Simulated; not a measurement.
## A frame of amorphous polyethylene (as short chains C12H26) from 300 K (76 atoms): where an added charge goes

Aim: add and remove one electron in a frame of amorphous polyethylene (as short chains C12H26) from 300 K (76 atoms), with atoms held and relaxed, and read trapping energy and localisation.

Calculated with an electronic-structure code; Kohn-Sham DFT, RPBE+D3(BJ), PAW (set soft_2), plane waves.

### Step 1. The starting structure

The cell holds 76 atoms: 24 C and 52 H. Its edges and angles: a = 8.883 Å, b = 8.883 Å, c = 8.883 Å, α = 90.0°, β = 90.0°, γ = 90.0°. 2 polyethylene chains of 5 units with methyl end groups placed at random, at 0.807 g/cm³; overlaps pushed apart, then 20 ps at 800 K with MMFF94 bonds, angles, torsions, charges and radii (Halgren, J. Comput. Chem. 17, 490 (1996)) in harmonic and 12-6 forms. Snapshot after 30 ps at 300 K and fixed volume.

What the set-up can't give: The network of contacts between molecules at the start is that of the classical potential that made the cell, and needn't be the one that DFT or experiment would give. Sampling is at Γ alone, for a cell whose shortest periodic width is 9 Å.

### Step 2. Single point at the start

The forces at the start show how far the geometry lies from a minimum of this functional.

File input.yaml:

```yaml
crystal:
  lattice:
    - [8.88329, 0.0, 0.0]
    - [0.0, 8.88329, 0.0]
    - [0.0, 0.0, 8.88329]
  atoms:
    - { symbol: C, position: [0.69158, 0.8425, 0.63994] }
    - { symbol: C, position: [0.6531, 0.98961, 0.70732] }
    - { symbol: C, position: [0.58855, 0.96743, 0.86448] }
    - { symbol: C, position: [0.56505, 0.11655, 0.9499] }
    - { symbol: C, position: [0.50501, 0.08729, 0.10924] }
    - { symbol: C, position: [0.47267, 0.22784, 0.19309] }
    - { symbol: C, position: [0.61138, 0.3288, 0.22127] }
    - { symbol: C, position: [0.59726, 0.41838, 0.36604] }
    - { symbol: C, position: [0.70736, 0.36626, 0.48766] }
    - { symbol: C, position: [0.86984, 0.40218, 0.4545] }
    - { symbol: C, position: [0.97886, 0.32338, 0.54996] }
    - { symbol: C, position: [0.9416, 0.35407, 0.70924] }
    - { symbol: H, position: [0.59251, 0.76811, 0.64694] }
    - { symbol: H, position: [0.78556, 0.78091, 0.70152] }
    - { symbol: H, position: [0.7187, 0.8518, 0.51686] }
    - { symbol: H, position: [0.75138, 0.06237, 0.71061] }
    - { symbol: H, position: [0.57281, 0.05105, 0.63465] }
    - { symbol: H, position: [0.48869, 0.90284, 0.85034] }
    - { symbol: H, position: [0.66219, 0.89498, 0.93352] }
    - { symbol: H, position: [0.66627, 0.17612, 0.9512] }
    - { symbol: H, position: [0.49342, 0.18426, 0.88527] }
    - { symbol: H, position: [0.40273, 0.01688, 0.11089] }
    - { symbol: H, position: [0.58712, 0.02406, 0.17047] }
    - { symbol: H, position: [0.42429, 0.18491, 0.30579] }
    - { symbol: H, position: [0.38463, 0.30595, 0.1491] }
    - { symbol: H, position: [0.64003, 0.39939, 0.12427] }
    - { symbol: H, position: [0.70428, 0.25767, 0.23267] }
    - { symbol: H, position: [0.62231, 0.54019, 0.36167] }
    - { symbol: H, position: [0.47618, 0.41106, 0.40482] }
    - { symbol: H, position: [0.70098, 0.24283, 0.49851] }
    - { symbol: H, position: [0.67567, 0.4097, 0.60097] }
    - { symbol: H, position: [0.8872, 0.52513, 0.46525] }
    - { symbol: H, position: [0.90498, 0.38839, 0.33566] }
    - { symbol: H, position: [0.97457, 0.20502, 0.50912] }
    - { symbol: H, position: [0.09118, 0.36594, 0.5188] }
    - { symbol: H, position: [0.03791, 0.30852, 0.77051] }
    - { symbol: H, position: [0.92973, 0.46702, 0.73383] }
    - { symbol: H, position: [0.84177, 0.29769, 0.74703] }
    - { symbol: C, position: [0.38987, 0.45664, 0.78248] }
    - { symbol: C, position: [0.27973, 0.49462, 0.90539] }
    - { symbol: C, position: [0.33686, 0.59551, 0.02669] }
    - { symbol: C, position: [0.19594, 0.6172, 0.13752] }
    - { symbol: C, position: [0.25596, 0.69904, 0.26865] }
    - { symbol: C, position: [0.13089, 0.74175, 0.37034] }
    - { symbol: C, position: [0.20454, 0.83748, 0.49281] }
    - { symbol: C, position: [0.08937, 0.8526, 0.61576] }
    - { symbol: C, position: [0.15228, 0.91832, 0.76159] }
    - { symbol: C, position: [0.03002, 0.95911, 0.88267] }
    - { symbol: C, position: [0.09484, 0.01783, 0.03384] }
    - { symbol: C, position: [0.97598, 0.06279, 0.14537] }
    - { symbol: H, position: [0.50767, 0.43877, 0.82865] }
    - { symbol: H, position: [0.41363, 0.54815, 0.69939] }
    - { symbol: H, position: [0.34694, 0.35788, 0.71703] }
    - { symbol: H, position: [0.24033, 0.37893, 0.94474] }
    - { symbol: H, position: [0.17294, 0.53681, 0.85873] }
    - { symbol: H, position: [0.43355, 0.55679, 0.09204] }
    - { symbol: H, position: [0.37799, 0.69392, 0.9735] }
    - { symbol: H, position: [0.10446, 0.66767, 0.06608] }
    - { symbol: H, position: [0.14508, 0.50901, 0.17155] }
    - { symbol: H, position: [0.31297, 0.79827, 0.22525] }
    - { symbol: H, position: [0.34223, 0.62367, 0.31601] }
    - { symbol: H, position: [0.04916, 0.80738, 0.31004] }
    - { symbol: H, position: [0.08708, 0.64355, 0.43092] }
    - { symbol: H, position: [0.30594, 0.77869, 0.53737] }
    - { symbol: H, position: [0.24478, 0.94181, 0.44764] }
    - { symbol: H, position: [0.99437, 0.92504, 0.57218] }
    - { symbol: H, position: [0.04, 0.73931, 0.64663] }
    - { symbol: H, position: [0.22312, 0.83374, 0.80609] }
    - { symbol: H, position: [0.22223, 0.00845, 0.72277] }
    - { symbol: H, position: [0.95282, 0.05258, 0.83761] }
    - { symbol: H, position: [0.96308, 0.86044, 0.90357] }
    - { symbol: H, position: [0.16394, 0.93754, 0.09058] }
    - { symbol: H, position: [0.18247, 0.11403, 0.02298] }
    - { symbol: H, position: [0.88663, 0.11549, 0.07251] }
    - { symbol: H, position: [0.01838, 0.12518, 0.24088] }
    - { symbol: H, position: [0.92292, 0.96921, 0.19309] }
kpoints:
  mp_grid: { grid: [1, 1, 1] }
hamiltonian:
  xc: rpbe
  dispersion: d3bj
scf:
  occupations: { method: fixed }
output:
  forces: true
```

On the command line:

```
$ dft run input.yaml --threads 4 --pin off --max-ram 12288MiB --backend cpu --events-out ev --progress --plain --runs-dir out
```

Numbers of over 12 decimals in the logs are rounded to 6 here.

Log:

```text
Engine: dft, x86_64-unknown-linux-gnu
Pseudopotentials: kind: paw
Pseudopotential: C, paw, valence charge 4, recommended cutoff 420 eV (normal), C.paw
Pseudopotential: H, paw, valence charge 1, recommended cutoff 420 eV (normal), H.paw
[... 5 lines on functional and potentials left out ...]
Crystal: 76 atoms, lattice volume = 701.006 Å³
Basis set: ecut = 420 eV, 13613 PW (Γ), exchange–correlation on 120×120×120 points (8 copies of the dense FFT grid, shifted against one another)
Bands: 150, of which v1, the nominal top of the filled ones, is band 74 counted from 1 (73 counted from 0)
Symmetry: 1 space group operations
Space group: P1 (ITA 1), of the structure as read, at distance tolerance 8.9e-5 Å
k-points: 1
[... 6 lines on functional and potentials left out ...]
Initial density: superposition of atomic densities (neutral atoms: chi_scale 0, normalization atom), corrected by the library's trained network
Initial wavefunctions: pseudopotential atomic-orbital guess
Functional: x = rpbe, c = pbe(β = 0.066725)
SCF iter   1: F=—  HF=-6906.217826 eV  |F-HF|=—  |Δ(HF+E_count)|=         —  Δρ=6.10e-3  dr2=2.15e-1  ethr=1.77e-3  ⟨swp⟩=5.0  Hψ=482  notcnv=0  defer=74
preconditioner: auto → Resta (q_TF=auto, 2.105 Å⁻¹)  ε∞=2.2  [insulator: Δε(μ)=5.543 eV  Ē_g=15.825 eV  n_scr=92 (ndim 8)  ℏωp=17.1 eV  f_vac=0.213  ε∞_Penn≈2.2]
SCF iter   2: F=—  HF=-6906.213395 eV  |F-HF|=—  |Δ(HF+E_count)|=   4.43e-3  Δρ=2.81e-3  dr2=5.56e-2  ethr=1.46e-4  ⟨swp⟩=3.0  Hψ=233  notcnv=0  defer=74
SCF iter   3: F=—  HF=-6906.217465 eV  |F-HF|=—  |Δ(HF+E_count)|=   4.07e-3  Δρ=7.07e-4  dr2=4.02e-3  ethr=3.76e-5  ⟨swp⟩=3.0  Hψ=137  notcnv=0  defer=15
automatic band count: iteration 3 solves 91 bands in place of 150: the levels show a gap, and the empty bands left out lie too high to hold charge; the band table lists the bands solved (type scf.n_extra_bands for more)
SCF iter   4: F=—  HF=-6906.215335 eV  |F-HF|=—  |Δ(HF+E_count)|=   2.13e-3  Δρ=2.23e-4  dr2=3.07e-4  ethr=2.72e-6  ⟨swp⟩=3.0  Hψ=147  notcnv=0  defer=15
SCF iter   5: F=—  HF=-6906.214599 eV  |F-HF|=—  |Δ(HF+E_count)|=   7.36e-4  Δρ=7.24e-5  dr2=4.44e-5  ethr=2.08e-7  ⟨swp⟩=4.0  Hψ=160  notcnv=0  defer=15
SCF iter   6: F=—  HF=-6906.214485 eV  |F-HF|=—  |Δ(HF+E_count)|=   1.14e-4  Δρ=1.87e-5  dr2=2.15e-6  ethr=3.00e-8  ⟨swp⟩=2.0  Hψ=165  notcnv=0  defer=15
SCF iter   7: F=—  HF=-6906.214482 eV  |F-HF|=—  |Δ(HF+E_count)|=   3.52e-6  Δρ=4.23e-6  dr2=1.53e-7  ethr=1.45e-9  ⟨swp⟩=2.0  Hψ=157  notcnv=0  defer=15
SCF iter   8: F=-6906.214482 eV  HF=-6906.214482 eV  |F-HF|=3.59e-8  |Δ(HF+E_count)|=   2.27e-7  Δρ=1.77e-6  dr2=2.59e-8  ethr=6.76e-11  ⟨swp⟩=5.0  Hψ=306  notcnv=0
SCF 1 converged in 8 iterations: F = -6906.214482 eV  dr2 = 2.59e-8
  greatest PAW one-centre occupation: 0.673 electrons in one spin orbital (limit 2), on the C atom at site 11 (counted from 0), in its partial waves of l = 0
SCF converged after 8 iterations
Free energy (F): -6906.214482 eV
Harris-Foulkes:  -6906.214482 eV  (|F-HF|=3.59e-8)
Internal energy: -6906.214482 eV  (E = F + TS)
E sigma→0 (E₀):  -6906.214482 eV
Fermi energy:    -1.692362 eV
--- Per-component energies (eV) ---
  E_band       = -1043.280427
  E_kinetic    = 2951.089273
  E_local      = -8758.054459  (includes V_loc(G=0)·N_el)
  E_nonlocal   = 725.050938
  E_hartree    = 3145.601464
  E_xc         = -1649.695380
  E_vxc        = -2059.826590  (∫ρ·V_xc dr)
  E_paw        = -2443.371621  (= ΣΔE_a)
  E_vpaw       = -192.676940  (= ΣTr[D̂ρ^β])
  E_aug_tail   = -0.072960  (compensation charges beyond the density's cutoff)
  E_ewald      = -866.221640
  E_disp       = -10.184551  (pairwise vdW)
  E_core_change = -0.355546  (= ΣΔE_core)
  E_smearing   = -0.000000  (= −TS)
  E_closure    = 0.000000  (closes the sum)
  Σ components = -6906.214482   (vs F -6906.214482, Δ=0.00e0)
--- Forces (eV/Å), atoms counted from 1 ---
  atom   1  C      0.65124903    -1.81124077    -0.97815726
  atom   2  C     -0.14694876     0.88091162     0.34965757
  atom   3  C      1.11734138     0.84435727     0.29718043
  atom   4  C     -1.00797374    -2.75557867     0.41094107
  atom   5  C     -0.62305703     0.21632926    -1.51196905
  atom   6  C     -0.88163541     1.12415906     2.15562204
  atom   7  C     -1.00747399     0.46801453    -0.16289070
  atom   8  C     -0.69484664     0.91782201     1.12280576
  atom   9  C     -0.61087299    -1.00000142     0.44588936
  atom  10  C     -0.23995184     2.17514533    -2.02808061
  atom  11  C      0.44164328    -0.43957393    -1.27631790
  atom  12  C      1.58053306    -2.82287773     0.81328342
  atom  13  H      0.02398910    -0.08499558    -0.07882629
  atom  14  H     -0.77715023     0.70064271    -0.65892052
[...]
atom  75  H      0.01982223     0.79921592     0.04679048
  atom  76  H     -0.89183096    -1.76880871     0.62608895
  max |Σ_I F_I| component: 4.33e-5 eV/Å
```

It took 2.9 s on 4 threads of Intel Xeon at 2.80GHz (Skylake/Cascade Lake), shared host; peak memory 0.66 GiB.

The r.m.s. force at the start is 0.87 eV/Å.

### Step 3. Relaxation

With the cell held, the atoms are moved downhill towards a nearby minimum.

File input.yaml:

```yaml
crystal:
  lattice:
    - [8.88329, 0.0, 0.0]
    - [0.0, 8.88329, 0.0]
    - [0.0, 0.0, 8.88329]
  atoms:
    [... the 76 atom lines of step 2 ...]
kpoints:
  mp_grid: { grid: [1, 1, 1] }
hamiltonian:
  xc: rpbe
  dispersion: d3bj
scf:
  occupations: { method: fixed }
output:
  forces: true
relax:
  f_tol: 0.05
  max_steps: 120
```

Log:

```text
[...]
Crystal: 76 atoms, lattice volume = 701.006 Å³
Basis set: ecut = 420 eV, 13613 PW (Γ), exchange–correlation on 120×120×120 points (8 copies of the dense FFT grid, shifted against one another)
Bands: 150, of which v1, the nominal top of the filled ones, is band 74 counted from 1 (73 counted from 0)
Symmetry: 1 space group operations
[...]
k-points: 1
[...]
SCF iter   1: F=—  HF=-6906.217826 eV  |F-HF|=—  |Δ(HF+E_count)|=         —  Δρ=6.10e-3  dr2=2.15e-1  ethr=1.77e-3  ⟨swp⟩=5.0  Hψ=482  notcnv=0  defer=74
[...]
SCF iter   6: F=-6906.214480 eV  HF=-6906.214485 eV  |F-HF|=5.07e-6  |Δ(HF+E_count)|=   4.15e-5  Δρ=1.85e-5  dr2=2.09e-6  ethr=3.00e-8  ⟨swp⟩=4.0  Hψ=291  notcnv=0
SCF 1 converged in 6 iterations: F = -6906.214480 eV  dr2 = 2.09e-6
[...]
relax step   1: F+E_penalty+E_count = -6906.21448032 eV  Δ(F+E_penalty+E_count) = +0.000e0 eV  max|allowed force component| = 2.823e0 eV/Å  Δτ_max = 0.0000 Å  (6 SCF iters, dr2 threshold 6.25e-5 eV, accepted)
[... from here on, the SCF cycles and remarks between the steps are left out ...]
relax step   2: F+E_penalty+E_count = -6908.72864388 eV  Δ(F+E_penalty+E_count) = -2.514e0 eV  max|allowed force component| = 1.302e0 eV/Å  Δτ_max = 0.1947 Å  (5 SCF iters, dr2 threshold 1.00e-4 eV, accepted)
relax step   3: F+E_penalty+E_count = -6909.15502790 eV  Δ(F+E_penalty+E_count) = -4.264e-1 eV  max|allowed force component| = 4.629e-1 eV/Å  Δτ_max = 0.2000 Å  (6 SCF iters, dr2 threshold 1.00e-4 eV, accepted)
relax step   4: F+E_penalty+E_count = -6909.28025572 eV  Δ(F+E_penalty+E_count) = -1.252e-1 eV  max|allowed force component| = 6.096e-2 eV/Å  Δτ_max = 0.2000 Å  (6 SCF iters, dr2 threshold 2.71e-5 eV, accepted)
relax step   5: F+E_penalty+E_count = -6909.32837112 eV  Δ(F+E_penalty+E_count) = -4.812e-2 eV  max|allowed force component| = 2.660e-1 eV/Å  Δτ_max = 0.1951 Å  (9 SCF iters, accepted)
relax step   6: F+E_penalty+E_count = -6909.36402600 eV  Δ(F+E_penalty+E_count) = -3.565e-2 eV  max|allowed force component| = 2.362e-1 eV/Å  Δτ_max = 0.1340 Å  (6 SCF iters, dr2 threshold 4.42e-6 eV, accepted)
relax step   7: F+E_penalty+E_count = -6909.40945234 eV  Δ(F+E_penalty+E_count) = -4.543e-2 eV  max|allowed force component| = 1.966e-1 eV/Å  Δτ_max = 0.1946 Å  (6 SCF iters, dr2 threshold 4.40e-5 eV, accepted)
relax step   8: F+E_penalty+E_count = -6909.44394702 eV  Δ(F+E_penalty+E_count) = -3.449e-2 eV  max|allowed force component| = 2.139e-1 eV/Å  Δτ_max = 0.1949 Å  (6 SCF iters, dr2 threshold 2.68e-5 eV, accepted)
relax step   9: F+E_penalty+E_count = -6909.46632972 eV  Δ(F+E_penalty+E_count) = -2.238e-2 eV  max|allowed force component| = 2.349e-1 eV/Å  Δτ_max = 0.1948 Å  (6 SCF iters, dr2 threshold 3.17e-5 eV, accepted)
relax step  10: F+E_penalty+E_count = -6909.48278933 eV  Δ(F+E_penalty+E_count) = -1.646e-2 eV  max|allowed force component| = 2.037e-1 eV/Å  Δτ_max = 0.1017 Å  (5 SCF iters, dr2 threshold 5.52e-5 eV, accepted)
relax step  11: F+E_penalty+E_count = -6909.49566719 eV  Δ(F+E_penalty+E_count) = -1.288e-2 eV  max|allowed force component| = 1.888e-1 eV/Å  Δτ_max = 0.1219 Å  (5 SCF iters, dr2 threshold 3.12e-5 eV, accepted)
relax step  12: F+E_penalty+E_count = -6909.50230238 eV  Δ(F+E_penalty+E_count) = -6.635e-3 eV  max|allowed force component| = 1.499e-1 eV/Å  Δτ_max = 0.0767 Å  (5 SCF iters, dr2 threshold 2.68e-5 eV, accepted)
relax step  13: F+E_penalty+E_count = -6909.50610081 eV  Δ(F+E_penalty+E_count) = -3.798e-3 eV  max|allowed force component| = 6.346e-2 eV/Å  Δτ_max = 0.0629 Å  (5 SCF iters, dr2 threshold 1.42e-5 eV, accepted)
relax step  14: F+E_penalty+E_count = -6909.50721967 eV  Δ(F+E_penalty+E_count) = -1.119e-3 eV  max|allowed force component| = 1.446e-2 eV/Å  Δτ_max = 0.0507 Å  (7 SCF iters, accepted)
SCF converged after 7 iterations
Free energy (F): -6909.507220 eV
[...]
Internal energy: -6909.507220 eV  (E = F + TS)
E sigma→0 (E₀):  -6909.507220 eV
Fermi energy:    -2.426925 eV
[...]
Σ components = -6909.507220   (vs F -6909.507220, Δ=0.00e0)
--- Forces (eV/Å), atoms counted from 1 ---
  atom   1  C     -0.00038002    -0.00153212     0.00061846
  atom   2  C     -0.00036706     0.00267973    -0.00247040
  atom   3  C      0.00110570    -0.00204699     0.00306324
  atom   4  C     -0.00031317     0.00102158    -0.00385283
[...]
atom  76  H     -0.00015309    -0.00904380     0.00158032
  max |Σ_I F_I| component: 1.80e-4 eV/Å
--- Relaxed structure (14 steps of the walk, 14 accepted, 0 SCFs on fresh bases) ---
  F+E_penalty+E_count = -6909.50721967 eV   max|allowed force component| = 1.446e-2 eV/Å
  atoms:
    - { symbol: C, position: [0.653343, 0.820576, 0.578478] }
    - { symbol: C, position: [0.628408, 0.963102, 0.671979] }
    - { symbol: C, position: [0.605504, 0.930612, 0.839528] }
    - { symbol: C, position: [0.577746, 0.072704, 0.933551] }
[...]
- { symbol: H, position: [1.016412, 0.955671, 0.230922] }
```

Run time: 35 s. Hardware: 4 threads; peak memory 0.67 GiB; 1.8 min of CPU time.

The relaxation converged after 14 steps, 3.29 eV below its start, with a largest force component of 0.014 eV/Å.

[end of part 1 of 4]

[Logs are printed without paths, hosts, clocks, repeated set-up lines and the standing remarks that a program may print on its own settings, such as how far it seeks lower states.]

[Hosts, paths, dates, database ids (printed as entryN), source tags and the programs' standing remarks are cut or masked in the printed files.]

[The MMFF94 radii named for the starting cell were scaled by 0.96; in molecules described by MMFF94, hydrogen bound to N, O or S took a small fixed 12-6 site in their place.]
